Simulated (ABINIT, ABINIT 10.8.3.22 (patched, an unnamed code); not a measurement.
# How the form of the self-energy moves the gap of MgS (Niningerite)

Aim: compare treatments of exchange, screening and correlation for the gap of MgS (Niningerite).

Program: ABINIT 10.8.3.22 (patched build). Level of theory: LDA and many-body steps on it, plane waves. Results are calculated unless marked as measured.

Report form: the programs' logs are mostly left out.

## (1) The structure

The structure is cubic, space group Fm-3m (No. 225). The conventional cell has a = 5.203 Å, b = 5.203 Å, c = 5.203 Å, α = 90.00°, β = 90.00°, γ = 90.00°. Nearest to Mg lie 6 S at 2.60 Å. Nearest to S lie 6 Mg at 2.60 Å. Farther neighbours and most contacts between anions are not listed.

The cell and positions come from the Crystallography Open Database and are kept as given unless a step says otherwise.

## (2) Empty states on the mesh, 4×4×4 mesh, 123 bands

This step: ABINIT 10.8.3.22 (patched build); DFT, LDA, plane waves, norm-conserving pseudopotentials.

The sums over transitions need many empty states on a uniform mesh; this step solves for them.

run.abi

```
acell 3*1.0 Angstrom
rprim 
  0.000000000000 2.601650000000 2.601650000000
  2.601650000000 0.000000000000 2.601650000000
  2.601650000000 2.601650000000 0.000000000000
ntypat 2
znucl 12 16
natom 2
typat 1 2
xred 
  0.000000000000 0.000000000000 0.000000000000
  0.500000000000 0.500000000000 0.500000000000
pp_dirpath "pseudos"
pseudos "Mg.upf, S.upf"
ecut 38
ngkpt 4 4 4
nshiftk 1
shiftk 0 0 0
kptopt 1
chksymbreak 0
iscf -2
irdden 1
istwfk *1
nband 123
nbdbuf 10
tolwfr 1e-09
nstep 60
prtvol 0
indata_prefix "in"
outdata_prefix "out"
tmpdata_prefix "tmp"
```

Started as:

```bash
$ abinit run.abi > log
```

Elapsed: 46 s, on 1 MPI rank of Arm Neoverse V2, shared host; peak memory 0.1 GiB.

Numbers from this step:

```yaml
gap: 2.559 eV
k_of_the_valence_top: 0, 0, 0
k_of_the_conduction_bottom: 0.5, 0.5, 0
least_direct_gap: 3.476 eV
k_points_computed: 8
lowest_point_of_the_top_converged_band_above_the_valence_top: 105.9271 eV
```

On this mesh the gap is 2.559 eV.

The density comes from a self-consistent run that is not shown.

## (3) Screening, 4×4×4 mesh, 50 bands, screening to 141.5 eV

The RPA dielectric matrix is built and inverted for each q.

This step: RPA screening on LDA, plane waves, norm-conserving pseudopotentials.

run.abi: that of step 2 with these lines changed.

```diff
@@ -20,10 +20,11 @@
 chksymbreak 0
-iscf -2
-irdden 1
 istwfk *1
-nband 123
-nbdbuf 10
-tolwfr 1e-09
-nstep 60
-prtvol 0
+occopt 1
+irdwfk 1
+optdriver 3
+nband 50
+ecuteps 5.2
+inclvkb 2
+awtr 1
+symchi 1
 indata_prefix "in"
```

Started as:

```bash
$ abinit run.abi > log
```

It took 15 s on 1 MPI rank; peak memory 0.21 GiB.

Numbers from this step:

| Property | Result |
| --- | --- |
| ε∞ with local fields, on this mesh, along the program's q direction | 6.525 |
| the same without local fields | 7.516 |
| plasma frequency | 25.03 eV |
| plane waves in the screening matrix | 137 |

Local fields lower ε∞ by 13 %. On a Γ-centred mesh this coarse the value itself is usually too large, while a short band sum pulls it down.

## (4) G0W0, Godby-Needs plasmon pole

The self-energy is evaluated for the states that the input lists, and the levels follow from it, in one-shot runs by the linearised quasiparticle equation.

This step: G0W0 on LDA, plane waves, norm-conserving pseudopotentials.

run.abi: that of step 3 with these lines changed.

```diff
@@ -23,8 +23,17 @@
 irdwfk 1
-optdriver 3
+optdriver 4
 nband 50
+gwcalctyp 0
+ecutsigx 38
+symsigma 1
+nkptgw 2
+kptgw 
+  0.0000000000 0.0000000000 0.0000000000
+  0.5000000000 0.5000000000 0.0000000000
+bdgw 
+  6 12
+  7 10
 ecuteps 5.2
-inclvkb 2
-awtr 1
-symchi 1
+irdscr 1
+ppmodel 1
 indata_prefix "in"
```

Started as:

```bash
$ abinit run.abi > log
```

Elapsed: 6.5 s, on 1 MPI rank; peak memory 0.22 GiB.

This step gave:

- G0W0 gap on the points computed: 4.302 eV
- starting gap on the mesh: 2.559 eV
- k of the valence top: 0, 0, 0
- k of the conduction bottom: 0.5, 0.5, 0
- Z at the valence top: 0.783
- Z at the conduction bottom: 0.817
- least direct G0W0 gap on the computed points: 5.109 eV

The gap on the mesh goes from 2.56 eV to 4.30 eV, a correction of +1.74 eV.

## (5) G0W0, von der Linden-Horsch plasmon pole

run.abi: that of step 4 with these lines changed.

```diff
@@ -37,3 +37,3 @@
 irdscr 1
-ppmodel 1
+ppmodel 3
 indata_prefix "in"
```

Started as:

```bash
$ abinit run.abi > log
```

The job ended after 3.9 s (1 MPI rank; peak memory 0.22 GiB).

Numbers from this step:

- G0W0 gap on the points computed: 4.351 eV
- starting gap on the mesh: 2.559 eV
- k of the valence top: 0, 0, 0
- k of the conduction bottom: 0.5, 0.5, 0
- Z at the valence top: 0.832
- Z at the conduction bottom: 0.864
- least direct G0W0 gap on the computed points: 5.176 eV

Against G0W0 in ABINIT (4×4×4 mesh, 50 bands, screening to 141.5 eV, Godby-Needs plasmon pole), the gap moves by +0.049 eV.

## (6) G0W0, Hybertsen-Louie plasmon pole

run.abi: that of step 5 with these lines changed.

```diff
@@ -37,3 +37,3 @@
 irdscr 1
-ppmodel 3
+ppmodel 2
 indata_prefix "in"
```

Started as:

```bash
$ abinit run.abi > log
```

It took 6.3 s on 1 MPI rank; peak memory 0.22 GiB.

Numbers from this step:

```
G0W0 gap on the points computed              : 3.844 eV
starting gap on the mesh                     : 2.559 eV
k of the valence top                         : 0, 0, 0
k of the conduction bottom                   : 0.5, 0.5, 0
least direct G0W0 gap on the computed points : 4.893 eV
```

Against G0W0 in ABINIT (4×4×4 mesh, 50 bands, screening to 141.5 eV, Godby-Needs plasmon pole), the gap moves by −0.458 eV.

## (7) One-shot COHSEX

This step: one-shot COHSEX on LDA, plane waves, norm-conserving pseudopotentials.

run.abi: that of step 6 with these lines changed.

```diff
@@ -25,3 +25,3 @@
 nband 50
-gwcalctyp 0
+gwcalctyp 7
 ecutsigx 38
@@ -37,3 +37,2 @@
 irdscr 1
-ppmodel 2
 indata_prefix "in"
```

Started as:

```bash
$ abinit run.abi > log
```

It took 2.3 s on 1 MPI rank; peak memory 0.19 GiB.

Numbers from this step:

```
quasiparticle gap on the points computed              : 5.438 eV
starting gap on the mesh                              : 2.559 eV
k of the valence top                                  : 0, 0, 0
k of the conduction bottom                            : 0.5, 0.5, 0
least direct quasiparticle gap on the computed points : 6.110 eV
```

Against G0W0 in ABINIT (4×4×4 mesh, 50 bands, screening to 141.5 eV, Godby-Needs plasmon pole), the gap moves by +1.136 eV.

## (8) One-shot Hartree-Fock

This step: one-shot Hartree-Fock on LDA, plane waves, norm-conserving pseudopotentials.

run.abi: that of step 7 with these lines changed.

```diff
@@ -24,4 +24,4 @@
 optdriver 4
-nband 50
-gwcalctyp 7
+nband 12
+gwcalctyp 5
 ecutsigx 38
@@ -35,4 +35,4 @@
   7 10
-ecuteps 5.2
-irdscr 1
+ixc_sigma 40
+fftgw 31
 indata_prefix "in"
```

Started as:

```bash
$ abinit run.abi > log
```

Wall time 2 s (1 MPI rank); peak memory 0.18 GiB.

This step gave:

```yaml
quasiparticle_gap_on_the_points_computed: 10.32 eV
starting_gap_on_the_mesh: 2.559 eV
k_of_the_valence_top: 0, 0, 0
k_of_the_conduction_bottom: 0.5, 0.5, 0
least_direct_quasiparticle_gap_on_the_computed_points: 11.49 eV
```

Against G0W0 in ABINIT (4×4×4 mesh, 50 bands, screening to 141.5 eV, Godby-Needs plasmon pole), the gap moves by +6.015 eV.

## (9) Screening, 4×4×4 mesh, 50 bands, screening to 141.5 eV

This step: RPA screening on LDA, plane waves, norm-conserving pseudopotentials.

run.abi: that of step 8 with these lines changed.

```diff
@@ -23,16 +23,14 @@
 irdwfk 1
-optdriver 4
-nband 12
-gwcalctyp 5
-ecutsigx 38
-symsigma 1
-nkptgw 2
-kptgw 
-  0.0000000000 0.0000000000 0.0000000000
-  0.5000000000 0.5000000000 0.0000000000
-bdgw 
-  6 12
-  7 10
-ixc_sigma 40
-fftgw 31
+optdriver 3
+nband 50
+ecuteps 5.2
+inclvkb 2
+awtr 1
+symchi 1
+gwcalctyp 2
+nfreqre 16
+freqremax 40 eV
+nfreqim 8
+spmeth 1
+nomegasf 120
 indata_prefix "in"
```

Started as:

```bash
$ abinit run.abi > log
```

Elapsed: 23 s, on 1 MPI rank; peak memory 0.25 GiB.

This step gave:

```
ε∞ with local fields, on this mesh, along the program's q direction : 6.598
the same without local fields                                       : 7.606
plasma frequency                                                    : 25.03 eV
plane waves in the screening matrix                                 : 137
```

## (10) G0W0, contour deformation

This step: G0W0 on LDA, plane waves, norm-conserving pseudopotentials.

run.abi: that of step 9 with these lines changed.

```diff
@@ -23,14 +23,16 @@
 irdwfk 1
-optdriver 3
+optdriver 4
 nband 50
+gwcalctyp 2
+ecutsigx 38
+symsigma 1
+nkptgw 2
+kptgw 
+  0.0000000000 0.0000000000 0.0000000000
+  0.5000000000 0.5000000000 0.0000000000
+bdgw 
+  6 12
+  7 10
 ecuteps 5.2
-inclvkb 2
-awtr 1
-symchi 1
-gwcalctyp 2
-nfreqre 16
-freqremax 40 eV
-nfreqim 8
-spmeth 1
-nomegasf 120
+irdscr 1
 indata_prefix "in"
```

Started as:

```bash
$ abinit run.abi > log
```

The job ended after 4.9 s (1 MPI rank; peak memory 0.28 GiB).

This step gave:

```yaml
g0w0_gap_on_the_points_computed: 4.299 eV
starting_gap_on_the_mesh: 2.559 eV
k_of_the_valence_top: 0, 0, 0
k_of_the_conduction_bottom: 0.5, 0.5, 0
least_direct_g0w0_gap_on_the_computed_points: 5.096 eV
```

Against G0W0 in ABINIT (4×4×4 mesh, 50 bands, screening to 141.5 eV, Godby-Needs plasmon pole), the gap moves by −0.003 eV.

## (11) Side by side

Times are wall times on 1 MPI rank of Arm Neoverse V2, shared host, good to a factor of about two. A run's time includes the screening step that it read.

| run | mesh | bands | screening cutoff (eV) | DFT gap (eV) | gap on the mesh (eV) | direct (eV) | ε∞ used | time |
| --- | --- | --- | --- | --- | --- | --- | --- | --- |
| G0W0, Godby-Needs plasmon pole | 4×4×4 | 50 | 141.5 | 2.559 | 4.302 | 5.109 | 6.53 | 22 s |
| G0W0, von der Linden-Horsch plasmon pole | 4×4×4 | 50 | 141.5 | 2.559 | 4.351 | 5.176 | 6.53 | 19 s |
| G0W0, Hybertsen-Louie plasmon pole | 4×4×4 | 50 | 141.5 | 2.559 | 3.844 | 4.893 | 6.53 | 21 s |
| one-shot COHSEX | 4×4×4 | 50 | 141.5 | 2.559 | 5.438 | 6.110 | 6.53 | 17 s |
| one-shot Hartree-Fock | 4×4×4 | - | - | 2.559 | 10.317 | 11.487 | - | 2 s |
| G0W0, contour deformation | 4×4×4 | 50 | 141.5 | 2.559 | 4.299 | 5.096 | 6.60 | 28 s |

## (12) What came out

```
G0W0, Godby-Needs plasmon pole           : 4.302 eV
G0W0, von der Linden-Horsch plasmon pole : 4.351 eV
G0W0, Hybertsen-Louie plasmon pole       : 3.844 eV
one-shot COHSEX                          : 5.438 eV
one-shot Hartree-Fock                    : 10.317 eV
G0W0, contour deformation                : 4.299 eV
known limits                             : not at the basis limit; coarse k mesh
```

**Reading.** G0W0, von der Linden-Horsch plasmon pole: +0.049 eV against G0W0, Godby-Needs plasmon pole. G0W0, Hybertsen-Louie plasmon pole: −0.458 eV against G0W0, Godby-Needs plasmon pole. One-shot COHSEX: +1.136 eV against G0W0, Godby-Needs plasmon pole. One-shot Hartree-Fock: +6.015 eV against G0W0, Godby-Needs plasmon pole. G0W0, contour deformation: −0.003 eV against G0W0, Godby-Needs plasmon pole. Bare exchange alone opens the gap to 10.32 eV; against G0W0, correlation takes back 6.02 eV. Static COHSEX lies above G0W0: it lacks the factor Z and overstates the Coulomb hole of the filled states. Bands and cutoff are finite, so the gap is not at the basis limit. The miss can reach some tenths of an eV and take either sign; the mesh is an error of its own. In the G0W0 runs levels were corrected at 2 k points alone, so a gap called «on the mesh» is the least over those, and an edge elsewhere would be missed. The 4×4×4 mesh is coarse for this cell, which bears on the long-range parts of exchange and screening.

[Paths, hosts, dates, memory and timing lines, banners, echoed tables and standing remarks are left out of the program output.]

[Logs are printed without paths, hosts, clocks, repeated set-up lines and the standing remarks that a program may print on its own settings, such as how far it seeks lower states.]

[Runs of the session that timed out or met a known fault of the program may be left out.]

[Hosts, paths, dates, database ids (printed as entryN), source tags and the programs' standing remarks are cut or masked in the printed files.]

[G0W0 gaps are taken among the corrected bands and points alone; a level outside them can change the order at an edge.]

[Where the unnamed code stands beside ABINIT at settings called matched, ABINIT's density can come from a denser mesh and the files from another edition; pairs whose starting gaps differed by over 0.03 eV were left out, so agreement reads better than it is.]
